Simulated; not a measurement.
# Angle-resolved view of the (100) face of CsCl-type TiFe (8-atom slab), part 2 of 5

Aim: the bands that angle-resolved photoemission would see on the (100) face of CsCl-type TiFe (8-atom slab), and the vacuum level.

DFT, PBEsol, plane-wave PAW, default files, scalar-relativistic.

So far. Step 2 (The crystal that the slab is cut from): At this lattice the functional leaves a pressure of -11.4 GPa, which narrows the bands against the functional's own equilibrium. The starting moments died away, so the state found is non-magnetic.

## 3. Relaxing the atoms

System of this step: TiFe. The cell holds 8 atoms: 4 Fe and 4 Ti. Its edges and angles: a = 2.976 Å, b = 2.976 Å, c = 23.416 Å, α = 90.0°, β = 90.0°, γ = 90.0°. It derives from TiFe. How the cell was made: stoichiometric; faces unlike. Regions: L1, 1 atom (1 Fe); L2, 1 atom (1 Ti); L3, 1 atom (1 Fe); mid, 2 atoms (1 Ti and 1 Fe); rest, 3 atoms (2 Ti and 1 Fe). Vacuum lies along c.

Levels and vacuum steps follow bond lengths, so the atoms are relaxed first. 3 atoms are held to stand for the bulk. A dipole correction cancels the field between unlike faces.

input.yaml

```yaml
crystal:
  lattice:
    - [2.976, 0.0, 0.0]
    - [0.0, 2.976, 0.0]
    - [0.0, 0.0, 23.416]
  atoms:
    - { symbol: Fe, position: [1.0, 1.0, 0.722412026], spin: 3.0 }
    - { symbol: Ti, position: [0.5, 0.5, 0.658865733], spin: 1.0 }
    - { symbol: Fe, position: [1.0, 1.0, 0.59531944], spin: 3.0 }
    - { symbol: Ti, position: [0.5, 0.5, 0.531773147], spin: 1.0 }
    - { symbol: Fe, position: [1.0, 1.0, 0.468226853], spin: 3.0 }
    - { symbol: Ti, position: [0.5, 0.5, 0.40468056], spin: 1.0 }
    - { symbol: Fe, position: [1.0, 1.0, 0.341134267], spin: 3.0 }
    - { symbol: Ti, position: [0.5, 0.5, 0.277587974], spin: 1.0 }
magnetization:
  spin_polarized: true
kpoints:
  mp_grid: { grid: [10, 10, 1] }
scf:
  occupations: { method: fermi_dirac, width: 0.05 }
  n_extra_bands: 8
hamiltonian:
  xc: pbesol
  pseudopotentials: { kind: paw }
output:
  forces: true
  write_potential: true
  volumetric_format: []
efield:
  axis: 3
  dipole_correction: true
relax:
  f_tol: 0.03
  max_steps: 45
  constraints: [{ sites: [5, 6, 7] }]
```

Command:

```console
> dft run input.yaml --threads 4 --pin off --max-ram 14336MiB --backend cpu --events-out ev --progress --plain --runs-dir out
```

Numbers of over 12 decimals in the logs are rounded to 6 here.

The log of the run:

```text
[...]
Crystal: 8 atoms, lattice volume = 207.386 Å³
Basis set: ecut = 420 eV, 3923 PW (Γ), exchange–correlation on 40×40×320 points (8 copies of the dense FFT grid, shifted against one another)
Bands: 64, of which v1, the nominal top of the filled ones, is band 56 counted from 1 (55 counted from 0)
Symmetry: 8 space group operations
k-points: 21 of 100
[...]
Starting moments: Σ|m| = 16 μB on 8 of 8 sites
[...]
SCF iter   1: F=—  HF=-27686.435565 eV  |F-HF|=—  |Δ(HF+E_count)|=         —  Δρ=5.46e-2 (↑5.46e-2 ↓3.56e-2)  dr2=7.28e1  dr2_m=2.28e0  M=10.426 μB ∫|m|=10.690 μB  β_m=0.86  ethr=3.10e-3  p=0.000 e·Å  D=1.03e-8 V/Å  ΔV_dip=-0.00 eV  dr2_dipole=2.27e0  V_vac-E_F(+/−)=8.06/8.06 eV  ⟨swp⟩=5.4  Hψ=11597  notcnv=0
[...]
efield: sawtooth ramp at fractional position 0.9500 (placed from the atoms, in the widest stretch of the axis that holds none; the zero of the levels goes with the place), width 0.1000; the density the first Hamiltonian is built on has a dipole p = 0.000 e·Å; the dipole correction subtracts the counter field D = 1.03e-8 V/Å, which shifts the + side's vacuum level by -0.00 eV against the − side's; the planar-averaged density in the ramp window peaks in size at 9.8e-5 e/Å³
[...]
spin=Collinear: LDOS preconditioning applied to the charge; magnetization (m = ρ↑ − ρ↓) channel mixes plain (no charge-response kernel on spin).
SCF iter   2: F=—  HF=-27685.341979 eV  |F-HF|=—  |Δ(HF+E_count)|=    1.09e0  Δρ=2.66e-2 (↑2.66e-2 ↓1.65e-2)  dr2=1.35e1  dr2_m=3.81e-1  M=9.101 μB ∫|m|=10.506 μB  β_m=0.34  ethr=3.10e-3  p=-0.144 e·Å  D=-1.26e-1 V/Å  ΔV_dip=2.95 eV  dr2_dipole=1.28e1  V_vac-E_F(+/−)=6.25/3.30 eV  ⟨swp⟩=3.3  Hψ=5240  notcnv=0
density mixer auto → msr1: a metal under ldos (density of states about μ 3.05 of a free-electron gas's, 54 screened modes)
SCF iter   3: F=—  HF=-27686.585538 eV  |F-HF|=—  |Δ(HF+E_count)|=    1.24e0  Δρ=2.26e-2 (↑2.26e-2 ↓1.58e-2)  dr2=4.69e0  dr2_m=5.33e-1  M=8.353 μB ∫|m|=10.395 μB  β_m=0.67  ethr=3.10e-3  p=-0.086 e·Å  D=-7.47e-2 V/Å  ΔV_dip=1.75 eV  dr2_dipole=4.50e0  V_vac-E_F(+/−)=5.46/3.71 eV  ⟨swp⟩=2.9  Hψ=4172  notcnv=1
[...]
SCF iter  41: F=-27690.796280 eV  HF=-27690.796287 eV  |F-HF|=7.66e-6  |Δ(HF+E_count)|=   7.35e-9  Δρ=3.01e-5 (↑3.01e-5 ↓2.12e-5)  dr2=7.30e-6  dr2_m=1.14e-7  M=3.047 μB ∫|m|=4.750 μB  ethr=1.42e-8  p=-0.016 e·Å  D=-1.37e-2 V/Å  ΔV_dip=0.32 eV  dr2_dipole=5.20e-7  V_vac-E_F(+/−)=4.25/3.93 eV  ⟨swp⟩=13.1  Hψ=23558  notcnv=0
WARN: efield: at this solve's end the planar-averaged density reaches 9.47e-5 e/Å³ inside the ramp window [0.9073, 0.0927] (bound 1e-5 e/Å³), and -3.81e-5 e/Å³ on another of its planes; the window's nearer edge stands 4.33 Å from this solve's nearest atom along the axis. Its work functions, free energy, forces, stress, dipole, levels and responses can be off, and this figure does not tell by how much. A short vacuum, a low `basis.ecutwfc` or `basis.ecutrho_ratio` and negative occupations (`scf.occupations.method`) can put density there. See the manual's quickstart, § The vacuum guard
SCF 1 converged in 41 iterations: F = -27690.796280 eV  dr2 = 7.30e-6
[...]
relax step   1: F+E_penalty+E_count = -27690.79627972 eV  Δ(F+E_penalty+E_count) = +0.000e0 eV  max|allowed force component| = 3.065e-1 eV/Å  Δτ_max = 0.0000 Å  (41 SCF iters, dr2 threshold 2.25e-5 eV, accepted)
[...]
Starting moments: Σ|m| = 16 μB on 8 of 8 sites; this step starts from the density that it was given
[...]
iter 1 solved again at ethr=1.46e-3 eV; its pass at ethr=3.10e-3 eV (dr2=1.63e0 eV) is discarded
SCF iter   1: F=—  HF=-27690.167333 eV  |F-HF|=—  |Δ(HF+E_count)|=         —  Δρ=3.30e-2 (↑3.30e-2 ↓2.61e-2)  dr2=1.63e0  dr2_m=1.52e0  M=2.755 μB ∫|m|=4.669 μB  β_m=1.00  ethr=1.46e-3  p=-0.016 e·Å  D=-1.37e-2 V/Å  ΔV_dip=0.32 eV  dr2_dipole=6.47e-1  V_vac-E_F(+/−)=4.23/3.91 eV  ⟨swp⟩=1.3  Hψ=12604  notcnv=0
efield: sawtooth ramp at fractional position 0.9500 (handed on by an earlier solve), width 0.1000; the density the first Hamiltonian is built on has a dipole p = -0.016 e·Å; the dipole correction subtracts the counter field D = -1.37e-2 V/Å, which shifts the + side's vacuum level by +0.32 eV against the − side's; the planar-averaged density in the ramp window peaks in size at 9.5e-5 e/Å³
[...]
SCF iter   2: F=—  HF=-27690.832034 eV  |F-HF|=—  |Δ(HF+E_count)|=   6.65e-1  Δρ=6.21e-3 (↑6.21e-3 ↓5.87e-3)  dr2=6.92e-1  dr2_m=4.20e-3  M=2.812 μB ∫|m|=4.705 μB  β_m=0.31  ethr=1.45e-3  p=-0.014 e·Å  D=-1.19e-2 V/Å  ΔV_dip=0.28 eV  dr2_dipole=3.63e-1  V_vac-E_F(+/−)=4.18/3.90 eV  ⟨swp⟩=2.9  Hψ=5481  notcnv=0
[...]
SCF iter  13: F=-27690.844838 eV  HF=-27690.844842 eV  |F-HF|=4.16e-6  |Δ(HF+E_count)|=   3.68e-7  Δρ=2.06e-5 (↑2.06e-5 ↓1.72e-5)  dr2=3.66e-6  dr2_m=6.97e-8  M=2.866 μB ∫|m|=4.487 μB  ethr=2.58e-9  p=-0.017 e·Å  D=-1.53e-2 V/Å  ΔV_dip=0.36 eV  dr2_dipole=6.30e-7  V_vac-E_F(+/−)=4.28/3.93 eV  ⟨swp⟩=11.0  Hψ=23904  notcnv=0
[...]
the starting moments were not kept: 1 of 8 ended reversed and 5 kept their direction, counting a site from 0.1 μB. The largest reversed, site 1 (counted from 0, in the order of the report's site_moments_mub), started with +1.0 μB and closes at -3.8e-1 μB in its sphere.
SCF 2 converged in 13 iterations: F = -27690.844838 eV  dr2 = 3.66e-6
relax step   2: F+E_penalty+E_count = -27690.84483794 eV  Δ(F+E_penalty+E_count) = -4.856e-2 eV  max|allowed force component| = 2.840e-1 eV/Å  Δτ_max = 0.1945 Å  (13 SCF iters, dr2 threshold 5.87e-6 eV, accepted)
SCF iter   1: F=—  HF=-27690.848637 eV  |F-HF|=—  |Δ(HF+E_count)|=         —  Δρ=2.72e-3 (↑2.72e-3 ↓2.25e-3)  dr2=1.59e-2  dr2_m=1.01e-2  M=2.760 μB ∫|m|=4.438 μB  β_m=1.00  ethr=1.80e-4  p=-0.017 e·Å  D=-1.52e-2 V/Å  ΔV_dip=0.36 eV  dr2_dipole=7.41e-3  V_vac-E_F(+/−)=4.27/3.91 eV  ⟨swp⟩=5.5  Hψ=6796  notcnv=0
[...]
SCF iter  10: F=-27690.853629 eV  HF=-27690.853633 eV  |F-HF|=4.02e-6  |Δ(HF+E_count)|=   6.52e-7  Δρ=2.23e-5 (↑2.16e-5 ↓2.23e-5)  dr2=3.77e-6  dr2_m=1.51e-7  M=2.724 μB ∫|m|=4.350 μB  ethr=1.93e-9  p=-0.018 e·Å  D=-1.58e-2 V/Å  ΔV_dip=0.37 eV  dr2_dipole=3.84e-7  V_vac-E_F(+/−)=4.30/3.92 eV  ⟨swp⟩=10.5  Hψ=23774  notcnv=0
[...]
SCF 3 converged in 10 iterations: F = -27690.853629 eV  dr2 = 3.77e-6
relax step   3: F+E_penalty+E_count = -27690.85362934 eV  Δ(F+E_penalty+E_count) = -8.791e-3 eV  max|allowed force component| = 2.882e-1 eV/Å  Δτ_max = 0.0336 Å  (10 SCF iters, dr2 threshold 5.04e-6 eV, accepted)
[...]
relax step   4: F+E_penalty+E_count = -27690.88567051 eV  Δ(F+E_penalty+E_count) = -3.204e-2 eV  max|allowed force component| = 3.343e-1 eV/Å  Δτ_max = 0.1944 Å  (17 SCF iters, dr2 threshold 7.13e-5 eV, accepted)
[...]
relax step   5: F+E_penalty+E_count = -27690.88569874 eV  Δ(F+E_penalty+E_count) = -2.823e-5 eV  max|allowed force component| = 2.029e-1 eV/Å  Δτ_max = 0.0363 Å  (21 SCF iters, dr2 threshold 1.00e-4 eV, accepted)
[...]
relax step   6: F+E_penalty+E_count = -27690.89027934 eV  Δ(F+E_penalty+E_count) = -4.581e-3 eV  max|allowed force component| = 1.504e-1 eV/Å  Δτ_max = 0.0330 Å  (12 SCF iters, dr2 threshold 1.52e-5 eV, accepted)
[...]
relax step   7: F+E_penalty+E_count = -27690.89182121 eV  Δ(F+E_penalty+E_count) = -1.542e-3 eV  max|allowed force component| = 6.877e-3 eV/Å  Δτ_max = 0.0125 Å  (9 SCF iters, dr2 threshold 8.33e-6 eV, accepted)
[...]
SCF iter   9: F=-27690.891828 eV  HF=-27690.891828 eV  |F-HF|=1.22e-7  |Δ(HF+E_count)|=   7.20e-9  Δρ=1.77e-6 (↑1.19e-6 ↓1.77e-6)  dr2=7.36e-8  dr2_m=1.21e-9  M=1.644 μB ∫|m|=3.539 μB  ethr=1.58e-11  p=-0.020 e·Å  D=-1.75e-2 V/Å  ΔV_dip=0.41 eV  dr2_dipole=4.62e-8  V_vac-E_F(+/−)=4.28/3.87 eV  ⟨swp⟩=7.3  Hψ=17947  notcnv=0
[...]
SCF 8 converged in 9 iterations: F = -27690.891828 eV  dr2 = 7.36e-8
relax step   8: F+E_penalty+E_count = -27690.89182753 eV  Δ(F+E_penalty+E_count) = -6.320e-6 eV  max|allowed force component| = 7.071e-3 eV/Å  Δτ_max = 0.0000 Å  (9 SCF iters, accepted)
NSCF: frozen V_eff on 21 k-points
the band table was solved once a step of the walk had ended and its energy, with any forces and stress, was formed, with the checks that follow a solve (14010 applications of the Hamiltonian). They found nothing against the state; the energy, forces and stress were not computed again (output.eigenvalues in the input reference)
WARN: The output density's exchange-correlation potential varies sharply where the density is thin. Do not read a vacuum level from v_tot or v_xc, or from such a field of the output density. On a cell that repeats whose density bears no net charge and no dipole along the vacuum's axis use v_es (v_loc + v_h of the components); under efield.dipole_correction with no amplitude use v_es + v_field, which holds any externa [...]
SCF converged after 9 iterations
Magnetization: 1.6436 μB (56.8218 up, 55.1782 down)
Absolute magnetization: 3.5420 μB (∫|ρ↑−ρ↓|, with the PAW one-centre terms)
[...]
Per-site moments (μB) at R_I (Å): [(1.555238, 0.999383), (-0.325250, 0.999383), (0.049446, 1.035476), (-0.047921, 1.035476), (0.042246, 1.043491), (0.042613, 1.043491), (-0.351921, 1.063133), (0.461842, 1.063133)]
Free energy (F): -27690.891828 eV
[...]
Internal energy: -27690.823230 eV  (E = F + TS)
E sigma→0 (E₀):  -27690.857529 eV
Entropy (-TS):   -0.068597 eV (-8.575 meV/atom)
Fermi energy:    6.666077 eV
Dipole field:    D = -0.017778 V/Å  (p = -0.020375 e·Å, saw-weighted, corrected)
Work function:   Φ+ = 4.2793 eV   Φ− = 3.8617 eV (in doubt: plateau slope 1.0e-2 eV/Å)
Levels:          The Fermi level and band energies are counted from a zero that moves with the ramp; work functions are not
Vacuum region:   at the solve's end the planar-averaged density reaches 8.91e-5 e/Å³ inside the ramp window [0.9073, 0.0927] (bound 1e-5 e/Å³)
[...]
--- Forces (eV/Å), atoms counted from 1 ---
  atom   1  Fe     0.00000000    -0.00000000     0.00489982
  atom   2  Ti    -0.00000000     0.00000000    -0.00077387
  atom   3  Fe     0.00000000     0.00000000     0.00396418
  atom   4  Ti    -0.00000000     0.00000000    -0.00639526
  atom   5  Fe     0.00000000     0.00000000     0.00707074
  atom   6  Ti    -0.00000000    -0.00000000    -0.29806702
  atom   7  Fe    -0.00000000    -0.00000000    -0.88393551
  atom   8  Ti     0.00000000     0.00000000     1.17340058
  max |Σ_I F_I| component: 1.64e-4 eV/Å
--- Band table (eV; the first three rows and the last of 42) ---
  k-point 0 ↑: bands = [... 52 lower, 5.8609, 5.8609, 5.9263, 6.0440, 6.0621, 6.1083, 6.2355, 7.0172, ... 4 higher]
  k-point 1 ↑: bands = [... 52 lower, 5.8351, 5.9522, 6.0094, 6.0406, 6.1044, 6.1761, 6.3323, 7.1912, ... 4 higher]
  k-point 2 ↑: bands = [... 52 lower, 5.7278, 5.7902, 5.9602, 6.0652, 6.1290, 6.6058, 6.7664, 7.5034, ... 4 higher]
  k-point 20 ↓: bands = [... 52 lower, 6.4057, 6.7321, 6.7321, 6.7869, 6.8564, 6.8623, 7.1109, 7.1523, ... 4 higher]
--- Relaxed structure (8 steps of the walk, 8 accepted, 0 SCFs on fresh bases) ---
  F+E_penalty+E_count = -27690.89182753 eV   max|allowed force component| = 7.071e-3 eV/Å
  atoms:
    - { symbol: Fe, position: [1.000000, 1.000000, 0.703596] }
    - { symbol: Ti, position: [0.500000, 0.500000, 0.652323] }
    - { symbol: Fe, position: [1.000000, 1.000000, 0.586687] }
    - { symbol: Ti, position: [0.500000, 0.500000, 0.528240] }
    - { symbol: Fe, position: [1.000000, 1.000000, 0.464636] }
    - { symbol: Ti, position: [0.500000, 0.500000, 0.404681] }
    - { symbol: Fe, position: [1.000000, 1.000000, 0.341134] }
    - { symbol: Ti, position: [0.500000, 0.500000, 0.277587974] }
```

Wall time 4.4 min (4 threads of Arm Neoverse V1, shared host); peak memory 1.1 GiB.

Relaxation path:

| step | energy less that of the first step (eV) | largest force component (eV/Å) |
| --- | --- | --- |
| 1 | 0.0000 | 0.3065 |
| 2 | -0.0486 | 0.2840 |
| 3 | -0.0573 | 0.2882 |
| 4 | -0.0894 | 0.3343 |
| 5 | -0.0894 | 0.2029 |
| 6 | -0.0940 | 0.1504 |
| 7 | -0.0955 | 0.0069 |
| 8 | -0.0955 | 0.0071 |

Forces are held to the 8 operations that the run works with; a distortion that breaks them can't arise in this run.

The atoms that moved most (Å):

| atom | dx | dy | dz | length |
| --- | --- | --- | --- | --- |
| Fe1 | 0.000 | 0.000 | -0.441 | 0.441 |
| Fe3 | 0.000 | 0.000 | -0.202 | 0.202 |
| Ti2 | 0.000 | 0.000 | -0.153 | 0.153 |
| Fe5 | 0.000 | 0.000 | -0.084 | 0.084 |
| Ti4 | 0.000 | 0.000 | -0.083 | 0.083 |

This step gave:

- free energy: -27690.8918 eV
- energy at zero smearing: -27690.8575 eV
- smearing term TS: 0.06860 eV
- Fermi energy: 6.666 eV
- magnetization: 1.644 μB
- absolute magnetization: 3.542 μB
- site moments: 1.555, -0.3253, 0.04945, -0.04792, 0.04225, 0.04261, -0.3519, 0.4618 μB
- symmetry operations: 8
- work function, upper face: 4.276 eV
- work function, lower face: 3.866 eV

The relaxation ends 12 meV an atom lower, with a largest force component of 0.0071 eV/Å on the free atoms.

(Continued in part 3 of 5.)

[Logs are printed without paths, hosts, clocks, repeated set-up lines and the standing remarks that a program may print on its own settings, such as how far it seeks lower states.]

[Hosts, paths, dates, database ids (printed as entryN), source tags and the programs' standing remarks are cut or masked in the printed files.]

[Maps of the electrostatic potential energy from the program leave out the sawtooth potential of an applied field or a dipole correction, so their vacuum need not be flat; work functions include it.]
